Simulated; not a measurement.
# What other settings do to the phonons of Hf (Im-3m, 1 atom in the cell), part 2 of 2

Aim: a phonon run on Hf (Im-3m, 1 atom in the cell) at the usual settings, then tests of other inputs against it.

DFT LDA, scalar-relativistic, plane waves, norm-conserving pseudopotentials.

So far, highest frequency on the path or at a solved wavevector (cm⁻¹): step 2 (response at finite wavevector) 141.

This is not the structure that Hf takes at ambient pressure and room temperature (hexagonal, No. 194); it is a model or a phase of other conditions.

## 4. Test: a typed displacement of 0.08 Å

The change under test: a typed displacement of 0.08 Å. A short step drowns in force noise and a long one picks up anharmonic terms. Against the base run the input also has finite displacements, to which this key belongs, in place of linear response, in a 2×2×2 supercell.

input.yaml

```yaml
crystal:
  lattice:
    - [-1.7144954714, 1.7144954714, 1.7144954714]
    - [1.7144954714, -1.7144954714, 1.7144954714]
    - [1.7144954714, 1.7144954714, -1.7144954714]
  atoms:
    - { symbol: Hf, position: [0.0, 0.0, 0.0] }
kpoints:
  mp_grid: { grid: [16, 16, 16] }
hamiltonian:
  xc: lda
  pseudopotentials: { kind: nc }
scf:
  occupations: { method: methfessel_paxton, width: 0.15 }
output:
  eigenvalues: true
phonons:
  method: fd
  supercell: [2, 2, 2]
  temperatures: { t_max: 1000, t_step: 50 }
  qpath:
    path:
      - [[0.0, 0.0, 0.0], [0.5, -0.5, 0.5], [0.0, 0.0, 0.5], [0.0, 0.0, 0.0], [0.25, 0.25, 0.25], [0.5, -0.5, 0.5]]
      - [[0.25, 0.25, 0.25], [0.0, 0.0, 0.5]]
    npoints: 10
  amplitude: 0.08
```

Run with:

```bash
$ dft run input.yaml --threads 4 --pin off --max-ram 7168MiB --backend cpu --events-out ev --progress --plain --runs-dir out
```

Log:

```text
[...]
Crystal: 8 atoms, lattice volume = 161.272 Å³
Basis set: ecut = 789.130201 eV, 8151 PW (Γ)
Bands: 62, of which v1, the nominal top of the filled ones, is band 48 counted from 1 (47 counted from 0)
Symmetry: 384 space group operations
k-points: 29 of 512
[...]
SCF iter   1: F=—  HF=-12286.872153 eV  |F-HF|=—  |Δ(HF+E_count)|=         —  Δρ=2.41e-7  dr2=9.36e-11  ethr=1.04e-11  ⟨swp⟩=3.7  Hψ=4790  notcnv=0
[...]
SCF iter   2: F=-12286.872153 eV  HF=-12286.872153 eV  |F-HF|=3.09e-11  |Δ(HF+E_count)|=  2.73e-11  S|Δr|=    0.00e0  Δρ=1.34e-7  dr2=2.97e-11  ethr=1.00e-12  ⟨swp⟩=4.1  Hψ=5550  notcnv=0
SCF 1 converged in 2 iterations: F = -12286.872153 eV  dr2 = 2.97e-11
Symmetry: 8 space group operations
k-points: 59 of 512 (time reversal used)
[...]
SCF iter   9: F=-12286.863179 eV  HF=-12286.863179 eV  |F-HF|=2.00e-11  |Δ(HF+E_count)|=  5.07e-10  S|Δr|=    0.00e0  Δρ=1.76e-7  dr2=5.23e-11  ethr=1.00e-12  ⟨swp⟩=5.3  Hψ=18350  notcnv=0
SCF 2 converged in 9 iterations: F = -12286.863179 eV  dr2 = 5.23e-11
the harmonic batch is solved at displacements of 0.04 Å and a dr2 threshold of 1.0e-9 eV too, to whose constants those of the typed 0.08 Å and 1.0e-9 eV are held (scf.occupations.method, Limitations)
SCF iter   1: F=—  HF=-12286.872153 eV  |F-HF|=—  |Δ(HF+E_count)|=         —  Δρ=2.41e-7  dr2=9.36e-11  ethr=1.04e-11  ⟨swp⟩=3.7  Hψ=4790  notcnv=0
SCF iter   2: F=-12286.872153 eV  HF=-12286.872153 eV  |F-HF|=3.09e-11  |Δ(HF+E_count)|=  2.73e-11  S|Δr|=    0.00e0  Δρ=1.34e-7  dr2=2.97e-11  ethr=1.00e-12  ⟨swp⟩=4.1  Hψ=5550  notcnv=0
SCF 3 converged in 2 iterations: F = -12286.872153 eV  dr2 = 2.97e-11
[...]
SCF iter  10: F=-12286.869949 eV  HF=-12286.869949 eV  |F-HF|=9.09e-12  |Δ(HF+E_count)|=  2.36e-11  S|Δr|=    0.00e0  Δρ=5.14e-8  dr2=6.52e-12  ethr=1.00e-12  ⟨swp⟩=5.0  Hψ=12923  notcnv=0
SCF 4 converged in 10 iterations: F = -12286.869949 eV  dr2 = 6.52e-12
WARN: the harmonic batch is taken at displacements of 0.04 Å and a dr2 threshold of 1.0e-9 eV from here on, in place of the typed 0.08 Å and 1.0e-9 eV, a step that its levels, its solves or its constants may not bear out (scf.occupations.method, Limitations); of what is allowed (1 % of a squared frequency or a pattern's product, and what the solves leave) the two part by 4.01
[...]
SCF iter   1: F=—  HF=-12286.872153 eV  |F-HF|=—  |Δ(HF+E_count)|=         —  Δρ=2.41e-7  dr2=9.36e-11  ethr=1.04e-11  ⟨swp⟩=3.7  Hψ=4790  notcnv=0
SCF iter   2: F=-12286.872153 eV  HF=-12286.872153 eV  |F-HF|=3.09e-11  |Δ(HF+E_count)|=  2.73e-11  S|Δr|=    0.00e0  Δρ=1.34e-7  dr2=2.97e-11  ethr=1.00e-12  ⟨swp⟩=4.1  Hψ=5550  notcnv=0
SCF 5 converged in 2 iterations: F = -12286.872153 eV  dr2 = 2.97e-11
[...]
SCF iter   7: F=-12286.871604 eV  HF=-12286.871604 eV  |F-HF|=3.09e-11  |Δ(HF+E_count)|=  3.62e-10  S|Δr|=    0.00e0  Δρ=1.98e-7  dr2=6.04e-11  ethr=1.00e-12  ⟨swp⟩=6.8  Hψ=17952  notcnv=0
SCF 6 converged in 7 iterations: F = -12286.871604 eV  dr2 = 6.04e-11
[...]
SCF iter   1: F=—  HF=-12286.872153 eV  |F-HF|=—  |Δ(HF+E_count)|=         —  Δρ=2.41e-7  dr2=9.36e-11  ethr=1.04e-11  ⟨swp⟩=3.7  Hψ=4790  notcnv=0
SCF iter   2: F=-12286.872153 eV  HF=-12286.872153 eV  |F-HF|=3.09e-11  |Δ(HF+E_count)|=  2.73e-11  S|Δr|=    0.00e0  Δρ=1.34e-7  dr2=2.97e-11  ethr=1.00e-12  ⟨swp⟩=4.1  Hψ=5550  notcnv=0
SCF 7 converged in 2 iterations: F = -12286.872153 eV  dr2 = 2.97e-11
[...]
SCF iter   7: F=-12286.872016 eV  HF=-12286.872016 eV  |F-HF|=3.64e-11  |Δ(HF+E_count)|=  9.22e-10  S|Δr|=    0.00e0  Δρ=1.14e-7  dr2=3.96e-11  ethr=1.00e-12  ⟨swp⟩=4.5  Hψ=19456  notcnv=0
SCF 8 converged in 7 iterations: F = -12286.872016 eV  dr2 = 3.96e-11
the harmonic batch is taken at displacements of 0.02 Å and a dr2 threshold of 1.0e-9 eV from here on, in place of 0.04 Å and 1.0e-9 eV, a step that its levels, its solves or its constants may not bear out (scf.occupations.method, Limitations); of what is allowed (1 % of a squared frequency or a pattern's product, and what the solves leave) the two part by 0.99
[...]
SCF converged after 2 iterations
[...]
Free energy (F): -12286.872153 eV
[...]
Internal energy: -12286.868698 eV  (E = F + TS)
E sigma→0 (E₀):  -12286.871289 eV
Entropy (-TS):   -0.003455 eV (-0.432 meV/atom)
Fermi energy:    15.697506 eV
[...]
--- Band table (eV; the first three rows and the last of 29) ---
  k-point 0: bands = [... 44 lower, 14.9556, 14.9556, 14.9556, 17.2207, 17.2207, 17.2207, 17.3170, 17.3170, ... 10 higher]
  k-point 1: bands = [... 44 lower, 14.9924, 15.0225, 15.1201, 16.9635, 16.9829, 17.0562, 17.0562, 17.0562, ... 10 higher]
  k-point 2: bands = [... 44 lower, 15.0664, 15.2185, 15.6075, 16.1665, 16.3821, 16.4469, 16.4469, 16.4469, ... 10 higher]
  k-point 28: bands = [... 44 lower, 15.4003, 15.4003, 15.4003, 15.4003, 15.4003, 15.4003, 17.5972, 17.5972, ... 10 higher]
[...]
ASR residual: 3.099e-5 → 0.000e0 eV/Å²; symmetrization residual: 3.553e-15 eV/Å²
  largest component of a force at the reference: 2.1e-29 eV/Å
  ASR residual per site (eV/Å²): 3.10e-5
  Γ frequencies (cm⁻¹): 0.00 0.00 0.00
[...]
```

Elapsed: 5.5 min, on 4 threads of Arm Neoverse N1, shared host; peak memory 1.5 GiB.

Numbers from this step:

```
sum-rule residual before enforcement : 3.10e-5 eV/Å²
lowest frequency on the path         : -85.22 cm⁻¹
```

With no gap, or one that is small against the smearing, the frequencies hang on the k mesh and the smearing, most of all near Kohn anomalies.

## 5. Summary of results

```yaml
highest_frequency_base_4x4x4: 141 cm⁻¹
highest_frequency_a_typed_displacement_of_0p0005_a_2x2x2: 141 cm⁻¹
highest_frequency_a_typed_displacement_of_0p08_a_2x2x2: 141 cm⁻¹
```

The base run itself has imaginary modes: it ran to its end, but the structure is not a minimum. With no gap, or one that is small against the smearing, the frequencies hang on the k mesh and the smearing, most of all near Kohn anomalies. Spin-orbit coupling is left out, which can matter for the heavy elements here. A phonon run warned that its eigensolver left some bands unconverged in a pass. These are harmonic frequencies at zero temperature: anharmonic shifts, linewidths and thermal expansion are left out.

[Logs are printed without paths, hosts, clocks, repeated set-up lines and the standing remarks that a program may print on its own settings, such as how far it seeks lower states.]

[Hosts, paths, dates, database ids (printed as entryN), source tags and the programs' standing remarks are cut or masked in the printed files.]
